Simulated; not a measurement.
**Th3N4 (R-3m): the host for defect calculations**

Aim: the runs on the perfect crystal Th3N4 (R-3m) that a defect calculation needs first.

Calculated with an electronic-structure code; plane-wave PAW DFT, r2SCAN; relaxation of the host's cell and atoms, in the first sound run; inputs show where later runs differ.

This is a report of a sequence of runs, with most program output left out.

## (1) Starting point

Symmetry: R-3m, No. 166, trigonal system. The conventional cell has a = 3.875 Å, b = 3.875 Å, c = 27.461 Å, α = 90.00°, β = 90.00°, γ = 120.00°. Th has 6 N at 2.54 Å nearest. Nearest to Th lie 7 N at 2.31 to 2.91 Å. Nearest to N lie 4 Th at 2.31 to 2.46 Å. N has 6 Th at 2.54 to 2.91 Å nearest. Farther neighbours and most contacts between anions are not listed.

Structure file:

```xyz
7
Lattice="1.9377 1.1187 9.1537 -1.9377 1.1187 9.1537 0.0000 -2.2375 9.1537" Properties=species:S:1:pos:R:3 pbc="T T T"
Th    1.9377    1.1187    9.1537
Th    0.0000    0.0000    6.0942
Th    0.0000    0.0000   21.3670
N     0.0000    0.0000    3.6368
N     0.0000    0.0000   23.8243
N     0.0000    0.0000   10.3521
N     0.0000    0.0000   17.1091
```

## (2) Host cell relaxation

Lattice and positions are set free, within the symmetry that the program keeps.

cell/input.yaml reads:

```yaml
crystal:
  lattice:
    - [1.9377212, 1.1187439, 9.1537148]
    - [-1.9377212, 1.1187439, 9.1537148]
    - [0.0, -2.2374877, 9.1537148]
  atoms:
    - { symbol: Th, position: [1.0, 0.0, 0.0] }
    - { symbol: Th, position: [0.22191913, 0.22191913, 0.22191913] }
    - { symbol: Th, position: [0.77808087, 0.77808087, 0.77808087] }
    - { symbol: "N", position: [0.13243618, 0.13243618, 0.13243618] }
    - { symbol: "N", position: [0.86756382, 0.86756382, 0.86756382] }
    - { symbol: "N", position: [0.37697175, 0.37697175, 0.37697175] }
    - { symbol: "N", position: [0.62302825, 0.62302825, 0.62302825] }
basis:
  ecutwfc: 500
  xc_grid: 2
hamiltonian:
  xc: r2scan
kpoints:
  mp_grid: { grid: [8, 8, 8] }
scf:
  occupations: { method: fixed }
  max_iter: 100
relax:
  f_tol: 0.005
  max_steps: 60
  cell: {}
output:
  forces: true
  stress: true
checkpoint:
  write: "../cell.run"
  compress: false
  write_wavefunctions: false
  write_every: 100000
```

Launch:

```console
dft run input.yaml --threads 4 --pin off --max-ram 7536MiB --backend cpu --events-out ev --progress --plain --runs-dir out
```

Elapsed: 39 s, on 4 threads of Arm Neoverse V2, shared host; peak memory 0.71 GiB; 2.5 min of CPU time.

Little changed from the start: no atom moved by 0.005 Å and no cell edge by 0.1 %.

This step gave:

```
pressure : 0.01598 GPa
```

## (3) Primitive cell on a dense mesh

A dense mesh gives the host's converged energy, against which the supercell's sampling is tested.

This step: plane-wave PAW DFT, r2SCAN; single point of the host's primitive cell on a dense mesh.

dense/input.yaml reads:

```yaml
crystal:
  lattice:
    - [1.9367374922, 1.1181759291, 9.1548027454]
    - [-1.9367374922, 1.1181759291, 9.1548027454]
    - [0.0, -2.2363518083, 9.1548027515]
  atoms:
    - { symbol: Th, position: [1.0, 0.0, 0.0] }
    - { symbol: Th, position: [0.2218620524, 0.2218620524, 0.2218620524] }
    - { symbol: Th, position: [0.7781379476, 0.7781379476, 0.7781379476] }
    - { symbol: "N", position: [0.1324876127, 0.1324876127, 0.1324876127] }
    - { symbol: "N", position: [0.8675123873, 0.8675123873, 0.8675123873] }
    - { symbol: "N", position: [0.3769838257, 0.3769838257, 0.3769838257] }
    - { symbol: "N", position: [0.6230161743, 0.6230161743, 0.6230161743] }
basis:
  ecutwfc: 500
  xc_grid: 2
hamiltonian:
  xc: r2scan
kpoints:
  mp_grid: { grid: [8, 8, 8] }
scf:
  occupations: { method: fermi_dirac, width: 0.01 }
  max_iter: 80
```

The job ended after 6.7 s (4 threads; peak memory 0.68 GiB; 26 s of CPU time).

## (4) Self-consistent run

This step: plane-wave PAW DFT, r2SCAN; single point of the defect-free supercell, a test of its k-points.

System of this step: Th3N4 (R-3m). The cell holds 42 atoms: 18 Th and 24 N. Its edges and angles: a = 7.747 Å, b = 11.620 Å, c = 9.424 Å, α = 78.1°, β = 78.1°, γ = 60.0°.

pristine.sampling/input.yaml reads:

```yaml
crystal:
  lattice:
    - [-3.8734749844, 6.7090554749, -1.22e-08]
    - [-11.6204249533, 0.0, 0.0]
    - [-1.9367374922, 1.1181759291, 9.1548027454]
  atoms:
    - { symbol: Th, position: [0.0, 0.0, 0.0] }
    - { symbol: Th, position: [0.3890689738, 0.2593793159, 0.6655861573] }
    - { symbol: Th, position: [0.1109310262, 0.0739540175, 0.3344138427] }
    - { symbol: "N", position: [0.4337561936, 0.2891707958, 0.397462838] }
    - { symbol: "N", position: [0.0662438064, 0.0441625376, 0.602537162] }
    - { symbol: "N", position: [0.3115080872, 0.2076720581, 0.1309514772] }
    - { symbol: "N", position: [0.1884919128, 0.1256612752, 0.8690485228] }
    - { symbol: Th, position: [0.0, 0.3333333333, 0.0] }
    - { symbol: Th, position: [0.3890689738, 0.5927126492, 0.6655861573] }
    - { symbol: Th, position: [0.1109310262, 0.4072873508, 0.3344138427] }
    - { symbol: "N", position: [0.4337561936, 0.6225041291, 0.397462838] }
    - { symbol: "N", position: [0.0662438064, 0.3774958709, 0.602537162] }
    - { symbol: "N", position: [0.3115080872, 0.5410053914, 0.1309514772] }
    - { symbol: "N", position: [0.1884919128, 0.4589946086, 0.8690485228] }
    - { symbol: Th, position: [0.0, 0.6666666667, 0.0] }
    - { symbol: Th, position: [0.3890689738, 0.9260459825, 0.6655861573] }
    - { symbol: Th, position: [0.1109310262, 0.7406206841, 0.3344138427] }
    - { symbol: "N", position: [0.4337561936, 0.9558374624, 0.397462838] }
    - { symbol: "N", position: [0.0662438064, 0.7108292042, 0.602537162] }
    - { symbol: "N", position: [0.3115080872, 0.8743387248, 0.1309514772] }
    - { symbol: "N", position: [0.1884919128, 0.7923279419, 0.8690485228] }
    - { symbol: Th, position: [0.5, 0.0, 0.0] }
    - { symbol: Th, position: [0.8890689738, 0.2593793159, 0.6655861573] }
    - { symbol: Th, position: [0.6109310262, 0.0739540175, 0.3344138427] }
    - { symbol: "N", position: [0.9337561936, 0.2891707958, 0.397462838] }
    - { symbol: "N", position: [0.5662438064, 0.0441625376, 0.602537162] }
    - { symbol: "N", position: [0.8115080872, 0.2076720581, 0.1309514772] }
    - { symbol: "N", position: [0.6884919128, 0.1256612752, 0.8690485228] }
    - { symbol: Th, position: [0.5, 0.3333333333, 0.0] }
    - { symbol: Th, position: [0.8890689738, 0.5927126492, 0.6655861573] }
    - { symbol: Th, position: [0.6109310262, 0.4072873508, 0.3344138427] }
    - { symbol: "N", position: [0.9337561936, 0.6225041291, 0.397462838] }
    - { symbol: "N", position: [0.5662438064, 0.3774958709, 0.602537162] }
    - { symbol: "N", position: [0.8115080872, 0.5410053914, 0.1309514772] }
    - { symbol: "N", position: [0.6884919128, 0.4589946086, 0.8690485228] }
    - { symbol: Th, position: [0.5, 0.6666666667, 0.0] }
    - { symbol: Th, position: [0.8890689738, 0.9260459825, 0.6655861573] }
    - { symbol: Th, position: [0.6109310262, 0.7406206841, 0.3344138427] }
    - { symbol: "N", position: [0.9337561936, 0.9558374624, 0.397462838] }
    - { symbol: "N", position: [0.5662438064, 0.7108292042, 0.602537162] }
    - { symbol: "N", position: [0.8115080872, 0.8743387248, 0.1309514772] }
    - { symbol: "N", position: [0.6884919128, 0.7923279419, 0.8690485228] }
basis:
  ecutwfc: 500
  xc_grid: 2
hamiltonian:
  xc: r2scan
kpoints:
  mp_grid: { grid: [1, 1, 1], shift: [0.25, 0.25, 0.25] }
scf:
  occupations: { method: fermi_dirac, width: 0.01 }
  max_iter: 80
```

Wall time 5.3 s (4 threads); peak memory 1.7 GiB.

This step gave:

| Quantity | Value |
| --- | --- |
| energy over dense mesh | -0.002802 eV/atom |

## (5) Defect free supercell relaxed from its symmetric sites

This cell, the one that will hold the defects, is built from the relaxed host. Its coarser k-points can move the atoms a little, so it is relaxed from the symmetric sites, as the reference for the test of stability.

This step: plane-wave PAW DFT, r2SCAN; relaxation of the defect-free supercell from its symmetric sites.

pristine.symmetric/input.yaml, as its differences from pristine.sampling/input.yaml of step 4:

```diff
@@ -58 +58,12 @@
   max_iter: 80
+output:
+  forces: true
+relax:
+  f_tol: 0.01
+  max_steps: 60
+  escape_saddle: false
+checkpoint:
+  write: "../pristine.symmetric.run"
+  compress: false
+  write_wavefunctions: false
+  write_every: 100000
```

Elapsed: 22 s, on 4 threads; peak memory 1.7 GiB.

Relaxation path:

| step | energy less that of the first step (eV) | largest force component (eV/Å) |
| --- | --- | --- |
| 1 | 0.0000 | 0.0498 |
| 2 | 0.0237 | 0.1247 |
| 3 | -0.0018 | 0.0142 |
| 4 | -0.0019 | 0.0037 |

Relaxation step 2 was tried and not accepted.

Forces are held to the 12 operations that the run works with; a distortion that breaks them can't arise in this run.

## (6) Defect free supercell relaxed from displaced atoms

This step: plane-wave PAW DFT, r2SCAN; relaxation of the defect-free supercell from random displacements, a test of the host's stability.

pristine.rattled/input.yaml, as its differences from pristine.symmetric/input.yaml of step 5:

```diff
@@ -62,6 +62,6 @@
   f_tol: 0.01
-  max_steps: 60
-  escape_saddle: false
+  max_steps: 120
+  random_displacement: { amplitude: 0.08, seed: 8863 }
 checkpoint:
-  write: "../pristine.symmetric.run"
+  write: "../pristine.rattled.run"
   compress: false
```

It took 99 s on 4 threads; peak memory 1.6 GiB.

Relaxation path:

| step | energy less that of the first step (eV) | largest force component (eV/Å) |
| --- | --- | --- |
| 1 | 0.0000 | 2.4128 |
| 2 | 0.5234 | 3.3205 |
| 3 | -1.7589 | 0.0842 |
| 4 | -1.4039 | 0.7431 |
| 5 | -1.7638 | 0.0490 |
| 6 | -1.7653 | 0.0132 |
| 7 | -1.7653 | 0.0173 |
| 8 | -1.7653 | 0.0132 |
| 9 | -1.7653 | 0.0173 |
| 10 | -1.7655 | 0.0023 |

Relaxation steps 2, 4, 7, 9 were tried and not accepted.

The relaxation ends 42 meV an atom lower than the displaced start, with a largest force component of 0.0023 eV/Å.

## (7) Summary of results

```
primitive cell vectors, lengths                                      : 9.424, 9.424, 9.424 Å
supercell relaxed in its symmetry less the displaced and relaxed one : 0.000 eV
energy an atom at one point at (¼, ¼, ¼) less that on the dense mesh : -0.003 eV
```

In words: Step 5: From the first step to the last the energy fell by 0.002 eV, and the largest move was 0.005 Å (N25 and 11 other atoms alike). Step 6: The energy fell by 1.765 eV from the randomly displaced start; against the sites as typed, N14 ends farthest off, by 0.01 Å, once the mean shift is taken out. The displaced cell ends within 0.01 eV of the symmetric one relaxed in its symmetry, so no lower structure shows in this supercell. All at zero temperature.

[Logs are printed without paths, hosts, clocks, repeated set-up lines and the standing remarks that a program may print on its own settings, such as how far it seeks lower states.]

[Hosts, paths, dates, database ids (printed as entryN), source tags and the programs' standing remarks are cut or masked in the printed files.]

[Runs of the host that timed out are not shown.]

[For some hosts the program warned that the k-mesh of the response run may be too coarse for force constants and the static dielectric constant; such warnings are not always shown.]
